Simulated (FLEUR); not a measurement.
# Magnetic state of GdSF from several starts, part 3 of 3

Aim: find out whether GdSF carries moments, and which collinear order costs least.

FLEUR MaX-R8.1; PBE with U = 6 eV on Gd f; all-electron FLAPW, Dirac cores, scalar-relativistic bands.

So far, largest spin moment in the muffin-tin sphere (μB): step 2 (run 1 (ferro ++)) 7.03; step 3 (start 2: antiferro +-) 7.03.

### Step 5. Spin–orbit coupling, moments along [001]

Level of this step: PBE with U = 6 eV on Gd f; all-electron FLAPW, Dirac cores, scalar-relativistic bands with spin-orbit coupling (FLEUR).

Spin–orbit coupling ties the spins to the lattice and lets orbital moments form.

A new self-consistent run of the start ferro ++, with the moments along z. Here n_mmp_mat seeds f states of whole m by Hund's three rules.

inp.xml reads:

```
<?xml version="1.0" encoding="UTF-8" standalone="no"?>
<fleurInput fleurInputVersion="0.39">
   <comment>
      GdSF
   </comment>
   <calculationSetup>
      <cutoffs Kmax="3.64" Gmax="10.9" GmaxXC="10.9" numbands="182"/>
      <scfLoop itmax="130" minDistance="0.0001" maxIterBroyd="15" imix="Anderson" alpha="0.05" precondParam="0.0" spinf="2.0" sdNocoIR="T"/>
      <coreElectrons ctail="T" frcor="F" kcrel="0" coretail_lmax="0"/>
      <xcFunctional name="pbe" relativisticCorrections="F"/>
      <magnetism jspins="2"/>
      <soc l_soc="T" theta="0.0" phi="0.0" spav="F"/>
      <expertModes spex="0" secvar="F"/>
      <geometryOptimization l_f="F" forcealpha="1.0" forcemix="BFGS" epsdisp="0.00001" epsforce="0.00001"/>
      <ldaU l_linMix="F" mixParam="0.05" spinf="1.0"/>
   </calculationSetup>
   <cell>
      <bzIntegration valenceElectrons="62.0" mode="hist" fermiSmearingEnergy="0.00110248">
         <kPointListSelection listName="default-1"/>
         <xi:include xmlns:xi="http://www.w3.org/2001/XInclude" href="kpts.xml"> </xi:include>
      </bzIntegration>
      <xi:include xmlns:xi="http://www.w3.org/2001/XInclude" href="sym.xml"> </xi:include>
      <bulkLattice scale="1.0">
         <bravaisMatrix>
            <row-1>    7.2370841393806193     0.0000000000000000     0.0000000000000000</row-1>
            <row-2>    0.0000000000000000     7.2370841393806193     0.0000000000000000</row-2>
            <row-3>    0.0000000000000000     0.0000000000000000    12.9501041592713388</row-3>
         </bravaisMatrix>
      </bulkLattice>
   </cell>
   <atomSpecies>
      <species name="Gadolinium7.001" element="Gd" atomicNumber="64">
         <mtSphere radius="2.8" gridPoints="925" logIncrement="0.014"/>
         <atomicCutoffs lmax="10" lnonsphr="8"/>
         <electronConfig flipSpins="F">
            <coreConfig>(1s1/2) (2s1/2) (2p1/2) (2p3/2) (3s1/2) (3p1/2) (3p3/2) (4s1/2) (3d3/2) (3d5/2) (4p1/2) (4p3/2) (4d3/2) (4d5/2)</coreConfig>
            <valenceConfig>(5s1/2) (5p1/2) (5p3/2) (6s1/2) (4f5/2) (4f7/2) (5d3/2) (5d5/2)</valenceConfig>
            <stateOccupation state="(4f5/2)" spinUp="2.5005" spinDown="0.4995"/>
            <stateOccupation state="(4f7/2)" spinUp="4.0" spinDown="0.0"/>
            <stateOccupation state="(5d3/2)" spinUp="0.4" spinDown="0.0"/>
            <stateOccupation state="(5d5/2)" spinUp="0.6" spinDown="0.0"/>
         </electronConfig>
         <energyParameters s="6" p="6" d="5" f="4"/>
         <ldaU l="3" U="6.0" J="0.0" l_amf="F"/>
         <lo type="SCLO" l="0" n="5" eDeriv="0"/>
         <lo type="SCLO" l="1" n="5" eDeriv="0"/>
      </species>
      <species name="Sulfur (S)" element="S" atomicNumber="16">
         <mtSphere radius="2.44" gridPoints="807" logIncrement="0.015"/>
         <atomicCutoffs lmax="10" lnonsphr="8"/>
         <electronConfig flipSpins="F">
            <coreConfig>(1s1/2) (2s1/2) (2p1/2) (2p3/2)</coreConfig>
            <valenceConfig>(3s1/2) (3p1/2) (3p3/2)</valenceConfig>
            <stateOccupation state="(3p1/2)" spinUp="0.666667" spinDown="0.666667"/>
            <stateOccupation state="(3p3/2)" spinUp="1.333333" spinDown="1.333333"/>
         </electronConfig>
         <energyParameters s="3" p="3" d="3" f="4"/>
      </species>
      <species name="Fluorine (F)" element="F" atomicNumber="9">
         <mtSphere radius="1.65" gridPoints="547" logIncrement="0.02"/>
         <atomicCutoffs lmax="6" lnonsphr="4"/>
         <electronConfig flipSpins="F">
            <coreConfig>(1s1/2)</coreConfig>
            <valenceConfig>(2s1/2) (2p1/2) (2p3/2)</valenceConfig>
            <stateOccupation state="(2p1/2)" spinUp="0.833333" spinDown="0.833333"/>
            <stateOccupation state="(2p3/2)" spinUp="1.666667" spinDown="1.666667"/>
         </electronConfig>
         <energyParameters s="2" p="2" d="3" f="4"/>
      </species>
   </atomSpecies>
   <atomGroups>
      <atomGroup species="Gadolinium7.001">
         <relPos label="                   1">1.000/4.000 -1.000/4.000 .2295000000</relPos>
         <relPos label="                   2">-1.000/4.000 1.000/4.000 -.2295000000</relPos>
         <force calculate="T" relaxXYZ="TTT"/>
      </atomGroup>
      <atomGroup species="Sulfur (S)">
         <relPos label="                   3">1.000/4.000 -1.000/4.000 -.3550000000</relPos>
         <relPos label="                   4">-1.000/4.000 1.000/4.000 .3550000000</relPos>
         <force calculate="T" relaxXYZ="TTT"/>
      </atomGroup>
      <atomGroup species="Fluorine (F)">
         <relPos label="                   5">-1.000/4.000 -1.000/4.000 .0000000000</relPos>
         <relPos label="                   6">1.000/4.000 1.000/4.000 .0000000000</relPos>
         <force calculate="T" relaxXYZ="TTT"/>
      </atomGroup>
   </atomGroups>
   <output dos="F" band="F" slice="F">
      <bandDOS minEnergy="-.5*Htr" maxEnergy="0.5*Htr" sigma="0.015" storeEVData="T"/>
      <plotting iplot="0" polar="F">
         <plot TwoD="T" vec1="  1.0  0.0  0.0" vec2="  0.0  1.0  0.0" vec3="  0.0  0.0  1.0" zero="  0.0  0.0  0.0" file="plot"/>
      </plotting>
      <moessbauerParams electricFieldGradient="F" isomerShift="F" coreHyperfine="F" valenceHyperfine="F"/>
   </output>
</fleurInput>
```

crystal.txt reads:

```
GdSF
&input film=F cartesian=F /
3.82970000000  0.00000000000  0.00000000000
0.00000000000  3.82970000000  0.00000000000
0.00000000000  0.00000000000  6.85290000000
1.8897261246
1.0 1.0 1.0

6
64 0.50000000000  0.00000000000  0.22950000000 : 7.001
64 0.00000000000  0.50000000000  0.77050000000 : 7.001
16 0.50000000000  0.00000000000  0.64500000000
16 0.00000000000  0.50000000000  0.35500000000
9 0.00000000000  0.00000000000  0.00000000000
9 0.50000000000  0.50000000000  0.00000000000

&soc 0.0000000 0.0000000 /
&kpt div1=6 div2=6 div3=6 gamma=T /
```

Run with:

```sh
$ OMP_NUM_THREADS=1 inpgen -f crystal.txt > inpgen.log  # inp.xml is then edited as shown
$ OMP_NUM_THREADS=1 mpirun -n 2 fleur_MPI > fleur.log
```

The log of the run:

```text
[banner, memory and clock lines left out]
Welcome to FLEUR        (www.flapw.de)
      MaX-Release 8.1          (www.max-centre.eu)

 ========== k-point set info ==========
 Selected k-point list: default-1
 k-point list type: mesh
 6 x 6 x 6
 Number of k points: 44

 [... set-up left out ...]
 Iteration:     1   Distance:      22.13469686 me/bohr^3
 Iteration:     2   Distance:      21.23135121 me/bohr^3
 Iteration:     3   Distance:      11.10512883 me/bohr^3
 Iteration:     4   Distance:       6.56820368 me/bohr^3
 Iteration:     5   Distance:       1.98175944 me/bohr^3
 Iteration:     6   Distance:       0.43864707 me/bohr^3
 Iteration:     7   Distance:       0.32821304 me/bohr^3
 Iteration:     8   Distance:       0.13005996 me/bohr^3
 Iteration:     9   Distance:       0.08194683 me/bohr^3
 Iteration:    10   Distance:       0.05381969 me/bohr^3
 Iteration:    11   Distance:       0.02401181 me/bohr^3
 Iteration:    12   Distance:       0.02204642 me/bohr^3
 Iteration:    13   Distance:       0.00674377 me/bohr^3
 Iteration:    14   Distance:       0.00221569 me/bohr^3
 Iteration:    15   Distance:       0.00183931 me/bohr^3
 Iteration:    16   Distance:       0.00160198 me/bohr^3
 Iteration:    17   Distance:       0.00084280 me/bohr^3
 Iteration:    18   Distance:       0.00040895 me/bohr^3
 Iteration:    19   Distance:       0.00013756 me/bohr^3
 Iteration:    20   Distance:       0.00008704 me/bohr^3

 ********************************************************************
 Run finished successfully
 Stop message:
   all done
 ********************************************************************

--- out.xml (last complete iteration) ---
<iteration numberForCurrentRun="   20" overallNumber="   20">
         [... left out ...]
         <bandgap value="0.9867741583" units="eV"/>
         <sumValenceSingleParticleEnergies value="-10.2946056110" units="Htr"/>
         <FermiEnergy value="0.2824481089" units="Htr"/>
         [... left out ...]
         <magneticMomentsInMTSpheres units="muBohr">
            <globalMagMoment atomType="1" vec="0.00000   0.00000   7.01812"/>
            <globalMagMoment atomType="2" vec="0.00000   0.00000  -0.05022"/>
            <globalMagMoment atomType="3" vec="0.00000   0.00000  -0.01382"/>
         </magneticMomentsInMTSpheres>
         <orbitalMomentsInMTSpheres units="muBohr">
            <globalMagMoment atomType="1" vec="0.00000   0.00000   0.00192"/>
            <globalMagMoment atomType="2" vec="0.00000   0.00000  -0.00055"/>
            <globalMagMoment atomType="3" vec="0.00000   0.00000  -0.00001"/>
         </orbitalMomentsInMTSpheres>
         [... left out ...]
         <totalEnergy value="   -23559.7675027972" units="Htr">
            <sumOfEigenvalues value="   -14428.0460457825">
               <coreElectrons value="-14417.7514401715"/>
               <valenceElectrons value="-10.2946056110"/>
            </sumOfEigenvalues>
         [... left out ...]
            <freeEnergy value="-23559.7675027972"/>
            <extrapolationTo0K value="-23559.7675027972"/>
         </totalEnergy>
         [... left out ...]
         <ldaUDensityMatrixConvergence>
            <distance spin="1" distance="0.000000"/>
            <distance spin="2" distance="0.000001"/>
         </ldaUDensityMatrixConvergence>
         <densityConvergence units="me/bohr^3">
            <chargeDensity spin="1" distance="0.0000632321"/>
            <chargeDensity spin="2" distance="0.0000429854"/>
            <overallChargeDensity distance="0.0000870410"/>
            <spinDensity distance="0.0000641557"/>
         </densityConvergence>
      </iteration>
```

Run time: 13 min. Hardware: 2 MPI ranks of Arm Neoverse V1, shared host; peak memory 0.53 GiB; 25 min of CPU time.

Spin moment in the muffin-tin sphere by atom:

```
atom  spin moment in the muffin-tin sphere (μB)
 Gd1                                       7.02
 Gd2                                       7.02
  S3                                      -0.05
  S4                                      -0.05
  F5                                      -0.01
  F6                                      -0.01
```

Numbers from this step:

- free energy: -641093.9334 eV
- program's band gap on this mesh (in a metal only a level spacing): 0.9868 eV
- magnetization: 13.98 μB
- final state: ferromagnetic, with opposed induced moments
- orbital moment along the spin: 0 μB

Orbital moment in the sphere, along the spin axis by atom:

```
atom  orbital moment in the sphere, along the spin axis (μB)
 Gd1                                                  0.0019
 Gd2                                                  0.0019
  S3                                                 -0.0006
  S4                                                 -0.0006
  F5                                                  0.0000
  F6                                                  0.0000
```

### Step 6. Results

| Quantity | Value |
| --- | --- |
| lowest state found | ferromagnetic (typed ferro ++) |
| largest site spin moment | 7.03 μB |
| next finished state | antiferromagnetic, 0.246 meV a seeded atom higher |
| orbital moment on the atom of largest spin, along its spin (spin–orbit run) | 0.00192 μB |
| spin plus orbital moment | Gd 7.02 μB |

The lowest state found is ferromagnetic, reached from the start ferro ++, with moments up to 7.03 μB. The two lowest states lie so close that the mesh, the functional or spin–orbit coupling could swap them. The shell is near half filling, where Hund's rules give no orbital moment. This is the lowest of 2 finished starts, no proof of the ground state. The f shell is half filled, so the spin-only picture is fair.

[Logs and program files are shortened in this print: banners, set-up blocks, solver, clock and traceback lines can be left out without a mark of their own.]

[Logs are printed without paths, hosts, clocks, repeated set-up lines and the standing remarks that a program may print on its own settings, such as how far it seeks lower states.]

[Hosts, paths, dates, database ids (printed as entryN), source tags and the programs' standing remarks are cut or masked in the printed files.]

[Where a cell is said to come from a database of computed structures, the database is the Materials Project.]
